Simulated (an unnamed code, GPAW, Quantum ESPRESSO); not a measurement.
# Monolayer T-VS2: surface electronic structure, part 4 of 9

Wanted: the bands by layer, the work function or ionisation potential, and valence spectra of monolayer T-VS2.

unnamed code, Quantum ESPRESSO 7.5 and GPAW 26.7.0; DFT, LDA, plane-wave PAW, default files, scalar-relativistic (the session's first sound run).

So far, work function, upper face (eV): step 3 (relaxing the atoms, LDA) 5.69; step 4 (bands by layer, LDA) 5.66; step 5 (with spin–orbit coupling, LDA spin-orbit) 5.66.

### 6. Quantum ESPRESSO: self-consistent run

This step: DFT, LDA, plane waves, ultrasoft GBRV pseudopotentials, scalar-relativistic (Quantum ESPRESSO 7.5).

The main run's cell is run in Quantum ESPRESSO, with other potentials, to see which digits hang on the program.

Input file scf.in:

```
&control
  calculation = 'scf'
  prefix = 'pes'
  outdir = './tmp'
  pseudo_dir = './pp'
  tprnfor = .true.
/
&system
  ibrav = 0
  nat = 3
  ntyp = 2
  ecutwfc = 40.0
  ecutrho = 200.0
  occupations = 'smearing'
  nbnd = 21
  smearing = 'fd'
  degauss = 0.00367
  nspin = 2
  starting_magnetization(2) = 0.154
/
&electrons
  conv_thr = 1.8e-08
  mixing_beta = 0.3
  electron_maxstep = 120
  mixing_mode = 'local-TF'
/
ATOMIC_SPECIES
S 32.0600 s_lda_v1.4.uspp.F.UPF
V 50.9415 v_lda_v1.4.uspp.F.UPF
CELL_PARAMETERS angstrom
 3.050420035 0.000000000 -0.000000000
 -1.525210017 2.641741242 0.000000000
 -0.000000000 -0.000000000 17.840477926
ATOMIC_POSITIONS crystal
S 0.333333333 0.666666667 0.582484523
V -0.000000000 0.000000000 0.500000000
S 0.666666667 0.333333333 0.417515477
K_POINTS automatic
18 18 1 0 0 0
```

Command:

```sh
OMP_NUM_THREADS=1 mpirun -n 4 pw.x -nk 4 -in scf.in > scf.out
```

What it wrote:

```text
Program PWSCF v.7.5 starts

     This program is part of the open-source Quantum ESPRESSO suite
     for quantum simulation of materials; please cite
         "P. Giannozzi et al., J. Phys.:Condens. Matter 21 395502 (2009);
         "P. Giannozzi et al., J. Phys.:Condens. Matter 29 465901 (2017);
         "P. Giannozzi et al., J. Chem. Phys. 152 154105 (2020);
          URL
     in publications or presentations arising from this work. More details at

     Parallel version (MPI & OpenMP), running on       4 processor cores
     Number of MPI processes:                 4
     Threads/MPI process:                     1

     MPI processes distributed on     1 nodes
     19866 MiB available memory on the printing compute node when the environment starts

     Current dimensions of program PWSCF are:
     Max number of different atomic species (ntypx) = 10
     Max number of k-points (npk) =  40000
     Max angular momentum in pseudopotentials (lmaxx) =  4
     Message from routine setup:
     using ibrav=0 with symmetry is DISCOURAGED, use correct ibrav instead

     K-points division:     npool     =       4
     Subspace diagonalization in iterative solution of the eigenvalue problem:
     a serial algorithm will be used

     G-vector sticks info
     --------------------
     sticks:   dense  smooth     PW     G-vecs:    dense   smooth      PW
     Sum         451     367    121                46189    33237    5787

     Using Slab Decomposition

     bravais-lattice index     =            0
     lattice parameter (alat)  =       5.7645  a.u.
     unit-cell volume          =     970.1815 (a.u.)^3
     number of atoms/cell      =            3
     number of atomic types    =            2
     number of electrons       =        25.00
     number of Kohn-Sham states=           21
     kinetic-energy cutoff     =      40.0000  Ry
     charge density cutoff     =     200.0000  Ry
     scf convergence threshold =      1.8E-08
     mixing beta               =       0.3000
     number of iterations used =            8  local-TF  mixing
     Exchange-correlation=  SLA  PZ   NOGX NOGC
                           (   1   1   0   0   0   0   0)

     celldm(1)=   5.764458  celldm(2)=   0.000000  celldm(3)=   0.000000
     celldm(4)=   0.000000  celldm(5)=   0.000000  celldm(6)=   0.000000

     crystal axes: (cart. coord. in units of alat)
               a(1) = (   1.000000   0.000000  -0.000000 )
               a(2) = (  -0.500000   0.866025   0.000000 )
               a(3) = (  -0.000000  -0.000000   5.848532 )

     reciprocal axes: (cart. coord. in units 2 pi/alat)
               b(1) = (  1.000000  0.577350  0.000000 )
               b(2) = (  0.000000  1.154701  0.000000 )
               b(3) = (  0.000000  0.000000  0.170983 )

     PseudoPot. # 1 for S  read from file:
     ./pp/s_lda_v1.4.uspp.F.UPF
     Pseudo is Ultrasoft + core correction, Zval =  6.0
     Generated by new atomic code, or converted to UPF format
     Using radial grid of  907 points,  6 beta functions with:
                l(1) =   0
                l(2) =   0
                l(3) =   1
                l(4) =   1
                l(5) =   2
                l(6) =   2
     Q(r) pseudized with  8 coefficients,  rinner =    1.300   1.300   1.300
                                                       1.300   1.300

     PseudoPot. # 2 for V  read from file:
     ./pp/v_lda_v1.4.uspp.F.UPF
     Pseudo is Ultrasoft + core correction, Zval = 13.0
     Generated by new atomic code, or converted to UPF format
     Using radial grid of  853 points,  6 beta functions with:
                l(1) =   0
                l(2) =   0
                l(3) =   1
                l(4) =   1
                l(5) =   2
                l(6) =   2
     Q(r) pseudized with  8 coefficients,  rinner =    1.100   1.100   1.100
                                                       1.100   1.100

     atomic species   valence    mass     pseudopotential
     S                 6.00    32.06000     S ( 1.00)
     V                13.00    50.94150     V ( 1.00)

     Starting magnetic structure
     atomic species   magnetization
     S               0.000
     V               0.154

     12 Sym. Ops., with inversion, found

   Cartesian axes

     site n.     atom                  positions (alat units)
         1        S      tau(   1) = (  -0.0000000   0.5773503   3.4066791  )
         2        V      tau(   2) = (  -0.0000000   0.0000000   2.9242658  )
         3        S      tau(   3) = (   0.5000000   0.2886751   2.4418525  )

     number of k points=    37  Fermi-Dirac smearing, width (Ry)=  0.0037
                       cart. coord. in units 2pi/alat
        k(    1) = (   0.0000000   0.0000000   0.0000000), wk =   0.0030864
        k(    2) = (   0.0000000   0.0641500   0.0000000), wk =   0.0185185
        k(    3) = (   0.0000000   0.1283001   0.0000000), wk =   0.0185185
        k(    4) = (   0.0000000   0.1924501   0.0000000), wk =   0.0185185
        k(    5) = (   0.0000000   0.2566001   0.0000000), wk =   0.0185185
        k(    6) = (   0.0000000   0.3207501   0.0000000), wk =   0.0185185
        k(    7) = (   0.0000000   0.3849002   0.0000000), wk =   0.0185185
        k(    8) = (   0.0000000   0.4490502   0.0000000), wk =   0.0185185
        k(    9) = (   0.0000000   0.5132002   0.0000000), wk =   0.0185185
        k(   10) = (   0.0000000  -0.5773503   0.0000000), wk =   0.0092593
        k(   11) = (   0.0555556   0.0962250   0.0000000), wk =   0.0185185
        k(   12) = (   0.0555556   0.1603751   0.0000000), wk =   0.0370370
        k(   13) = (   0.0555556   0.2245251   0.0000000), wk =   0.0370370
        k(   14) = (   0.0555556   0.2886751   0.0000000), wk =   0.0370370
        k(   15) = (   0.0555556   0.3528252   0.0000000), wk =   0.0370370
        k(   16) = (   0.0555556   0.4169752   0.0000000), wk =   0.0370370
[...]
k(   30) = (   0.1666667   0.5452753   0.0000000), wk =   0.0370370
        k(   31) = (   0.2222222   0.3849002   0.0000000), wk =   0.0185185
        k(   32) = (   0.2222222   0.4490502   0.0000000), wk =   0.0370370
        k(   33) = (   0.2222222   0.5132002   0.0000000), wk =   0.0370370
        k(   34) = (   0.2222222   0.5773503   0.0000000), wk =   0.0185185
        k(   35) = (   0.2777778   0.4811252   0.0000000), wk =   0.0185185
        k(   36) = (   0.2777778   0.5452753   0.0000000), wk =   0.0370370
        k(   37) = (   0.3333333   0.5773503   0.0000000), wk =   0.0061728

[...]
negative rho (up, down):  1.123E-03 1.101E-03

     total energy              =    -193.46184262 Ry
     estimated scf accuracy    <       0.00000063 Ry

     total magnetization       =    -0.03 Bohr mag/cell
     absolute magnetization    =     0.03 Bohr mag/cell

     iteration # 13     ecut=    40.00 Ry     beta= 0.30
     Davidson diagonalization with overlap
     ethr =  2.51E-09,  avg # of iterations =  2.3

     negative rho (up, down):  1.082E-03 1.056E-03

     total energy              =    -193.46184362 Ry
     estimated scf accuracy    <       0.00000011 Ry

     total magnetization       =    -0.03 Bohr mag/cell
     absolute magnetization    =     0.03 Bohr mag/cell

     iteration # 14     ecut=    40.00 Ry     beta= 0.30
     Davidson diagonalization with overlap
     ethr =  4.26E-10,  avg # of iterations =  5.0

     negative rho (up, down):  1.085E-03 1.057E-03

     Magnetic moment per site  (integrated on atomic sphere of radius R)
     atom   1 (R=0.310)  charge=  3.8167  magn= -0.0001
     atom   2 (R=0.310)  charge= 10.6593  magn= -0.0206
     atom   3 (R=0.310)  charge=  3.8167  magn= -0.0001

     End of self-consistent calculation

 ------ SPIN UP ------------

          k = 0.0000 0.0000 0.0000 (  4105 PWs)   bands (ev):

   -64.3248 -38.4832 -38.4715 -38.4715 -15.2953 -14.0171  -6.3190  -3.1080
    -3.1080  -2.8761  -0.4491  -0.4491  -0.4323   0.4891   0.4891   3.4308
     3.4308   4.5790   4.8205   5.6283   6.7401

          k = 0.0000 0.0642 0.0000 (  4124 PWs)   bands (ev):

   -64.3239 -38.4817 -38.4788 -38.4732 -15.2418 -13.9870  -6.2603  -3.4649
    -3.0906  -2.5709  -0.7209  -0.6143  -0.4431   0.5318   0.6264   3.2222
     3.3822   4.6477   4.8907   5.6972   6.8709

          k = 0.0000 0.1283 0.0000 (  4128 PWs)   bands (ev):

   -64.3214 -38.4998 -38.4780 -38.4775 -15.0835 -13.8982  -6.0874  -3.9325
    -3.0470  -2.2785  -1.4014  -0.9325  -0.4754   0.6150   0.8588   2.7690
     3.2701   4.8446   5.0969   5.8953   7.1488

          k = 0.0000 0.1925 0.0000 (  4128 PWs)   bands (ev):

   -64.3176 -38.5318 -38.4853 -38.4710 -14.8278 -13.7562  -5.8116  -4.3953
    -3.0035  -2.4567  -1.9728  -1.2339  -0.5662   0.7078   1.0215   2.3747
     3.1664   5.1550   5.4276   6.2106   7.5019

          k = 0.0000 0.2566 0.0000 (  4140 PWs)   bands (ev):

   -64.3129 -38.5708 -38.4942 -38.4631 -14.4879 -13.5700  -5.4605  -4.8221
    -3.4128  -3.0005  -2.0329  -1.4395  -0.7527   0.8004   1.0710   2.2724
     3.1215   5.5667   5.8600   6.6384   7.8908

          k = 0.0000 0.3208 0.0000 (  4142 PWs)   bands (ev):

   -64.3079 -38.6121 -38.5037 -38.4547 -14.0866 -13.3530  -5.3171  -4.9611
    -4.3904  -3.0653  -2.2464  -1.5192  -0.9793   0.9244   1.0366   2.4798
     3.1326   6.0383   6.3385   7.1724   7.4884

          k = 0.0000 0.3849 0.0000 (  4162 PWs)   bands (ev):

   -64.3032 -38.6506 -38.5127 -38.4467 -13.6629 -13.1203  -5.7424  -5.1762
    -4.5897  -3.1778  -2.5787  -1.5035  -1.1515   0.9748   1.0938   2.8558
     3.1676   6.2279   6.8331   6.9774   7.5285

          k = 0.0000 0.4491 0.0000 (  4174 PWs)   bands (ev):

   -64.2994 -38.6819 -38.5199 -38.4403 -13.2871 -12.8834  -6.3612  -5.5683
    -4.2996  -3.2921  -2.8377  -1.4521  -1.2680   0.9256   1.2737   3.2014
     3.2569   5.9063   6.4404   7.4373   7.5750

          k = 0.0000 0.5132 0.0000 (  4166 PWs)   bands (ev):

[...]
3.5469   5.6075   6.1530   7.1667   8.0142

          k = 0.0000-0.5774 0.0000 (  4156 PWs)   bands (ev):

[...]
3.6438   5.5041   6.1025   6.9465   8.1289

          k = 0.0556 0.0962 0.0000 (  4129 PWs)   bands (ev):

[...]
3.2613   4.7804   5.0289   5.8304   7.0680

          k = 0.0556 0.1604 0.0000 (  4128 PWs)   bands (ev):

[...]
3.0857   5.0336   5.2980   6.0863   7.3712

          k = 0.0556 0.2245 0.0000 (  4129 PWs)   bands (ev):

[...]
2.9980   5.3958   5.6817   6.4571   7.7498

          k = 0.0556 0.2887 0.0000 (  4130 PWs)   bands (ev):

[...]
3.0267   5.8498   6.1458   6.9400   7.9581

          k = 0.0556 0.3528 0.0000 (  4144 PWs)   bands (ev):

[...]
3.1326   6.2806   6.6224   7.4305   7.5633

          k = 0.0556 0.4170 0.0000 (  4161 PWs)   bands (ev):

[...]
3.3018   6.2070   6.8536   7.2076   7.7357

          k = 0.0556 0.4811 0.0000 (  4154 PWs)   bands (ev):

[...]
------ SPIN DOWN ----------

[...]
k = 0.0000-0.5774 0.0000 (  4156 PWs)   bands (ev):

[...]
k = 0.1667 0.5453 0.0000 (  4138 PWs)   bands (ev):

[...]
3.4701   6.4322   6.7042   8.4608   9.0143

          k = 0.2222 0.3849 0.0000 (  4156 PWs)   bands (ev):

[...]
3.4526   6.9070   7.1145   7.8889   8.4812

          k = 0.2222 0.4491 0.0000 (  4148 PWs)   bands (ev):

[...]
3.4965   6.8308   7.1528   7.9919   8.8938

          k = 0.2222 0.5132 0.0000 (  4137 PWs)   bands (ev):

[...]
3.3822   6.7435   7.0415   8.1029   9.3861

          k = 0.2222 0.5774 0.0000 (  4138 PWs)   bands (ev):

   -64.3161 -38.6946 -38.6089 -38.4550 -12.6556 -12.4861  -6.3892  -5.6747
    -4.5348  -4.0121  -3.5332  -3.1378   0.1227   0.9296   1.1181   2.2334
     3.2803   6.7363   6.9701   8.1622   9.5260

          k = 0.2778 0.4811 0.0000 (  4134 PWs)   bands (ev):

   -64.3166 -38.6841 -38.6142 -38.4559 -12.6417 -12.6172  -6.0013  -5.7237
    -4.6498  -4.0505  -3.5622  -3.1843   0.4560   0.5290   1.2046   2.0637
     3.3452   6.8951   7.1482   7.9959   9.4199

          k = 0.2778 0.5453 0.0000 (  4143 PWs)   bands (ev):

   -64.3155 -38.6781 -38.6313 -38.4540 -12.5536 -12.4900  -6.0281  -5.6879
    -5.0325  -4.0762  -3.4916  -3.3313   0.4459   0.7531   1.0262   2.3236
     3.0838   6.7633   7.4521   7.9167   9.2835

          k = 0.3333 0.5774 0.0000 (  4134 PWs)   bands (ev):

   -64.3151 -38.6569 -38.6569 -38.4533 -12.4807 -12.4807  -5.6924  -5.6924
    -5.5081  -4.0850  -3.4439  -3.4439   0.7136   0.7136   0.8066   2.6944
     2.6944   6.7270   7.8391   7.8391   8.8245

     the Fermi energy is    -0.4531 ev

!    total energy              =    -193.46184365 Ry
     estimated scf accuracy    <       0.00000001 Ry
     smearing contrib. (-TS)   =      -0.00178358 Ry
     internal energy E=F+TS    =    -193.46006007 Ry

     The total energy is F=E-TS. E is the sum of the following terms:
     one-electron contribution =    -994.07306080 Ry
     hartree contribution      =     497.76020981 Ry
     xc contribution           =     -36.36181386 Ry
     ewald contribution        =     339.21460478 Ry

     total magnetization       =    -0.03 Bohr mag/cell
     absolute magnetization    =     0.03 Bohr mag/cell

     convergence has been achieved in  14 iterations

     negative rho (up, down):  1.085E-03 1.057E-03

     Forces acting on atoms (cartesian axes, Ry/au):

     atom    1 type  1   force =     0.00000000    0.00000000    0.00503539
     atom    2 type  2   force =     0.00000000   -0.00000000    0.00000000
     atom    3 type  1   force =    -0.00000000   -0.00000000   -0.00503539

     Total force =     0.007121     Total SCF correction =     0.000174

     XML data file, charge density, pseudopotentials, collected wavefunctions

     Called by init_run:

     Called by electrons:

     Called by c_bands:

     Called by *egterg:

     Called by h_psi:

     General routines

     Parallel routines

=------------------------------------------------------------------------------=
   JOB DONE.
=------------------------------------------------------------------------------=
```

This step gave:

| Property | Result |
| --- | --- |
| free energy | -2632.1825 eV |
| Fermi energy | -0.4531 eV |
| absolute magnetization | 0.03 μB |
| magnetization | -0.03 μB |
| site moments | -1.00e-4, -0.0206, -1.00e-4 μB |

### 7. Quantum ESPRESSO: planar potential

pp.x writes the bare plus Hartree potential and average.x takes its planar mean, whose flat part in the vacuum is the vacuum level.

Input file pp.in:

```
&inputpp
  prefix = 'pes'
  outdir = './tmp'
  filplot = 'v.dat'
  plot_num = 11
/
```

Input file average.in:

```
1
v.dat
1.0
400
3
3.779
```

Command:

```sh
OMP_NUM_THREADS=1 pp.x -in pp.in > pp.out
OMP_NUM_THREADS=1 average.x < average.in > average.out
```

What it wrote:

```text
[banner, memory and clock lines left out]
Program POST-PROC v.7.5 starts

          URL

     ./tmp/pes.save/

     IMPORTANT: XC functional enforced from input :
     Exchange-correlation= PZ
                           (   1   1   0   0   0   0   0)
     Any further DFT definition will be discarded
     Please, verify this is what you really want

     G-vector sticks info

     negative rho (up, down):  1.085E-03 1.057E-03

     Calling punch_plot, plot_num =  11
     Writing data to file  v.dat
     Message from routine chdens:
     namelist plot not found or invalid, exiting
```

This step gave:

```yaml
work_function_upper_face: 5.668 eV
work_function_lower_face: 5.668 eV
```

From the Fermi level. Planar mean, electrostatic potential against z:

```tsv
z (Å)	planar mean, electrostatic potential (eV)
0	5.67
1	5.67
2	5.67
3	5.67
4	5.67
5	5.64
6	5.09
7	-6.70
8	-7.34
9	-16.5
10	-10.4
11	-2.35
12	5.32
13	5.65
14	5.67
15	5.67
16	5.67
17	5.67
```

[end of part 4 of 9]

[Logs are printed without paths, hosts, clocks, repeated set-up lines and the standing remarks that a program may print on its own settings, such as how far it seeks lower states.]

[Hosts, paths, dates, database ids (printed as entryN), source tags and the programs' standing remarks are cut or masked in the printed files.]

[Maps of the electrostatic potential energy from the unnamed code leave out the sawtooth potential of an applied field or a dipole correction, so their vacuum need not be flat; work functions include it.]
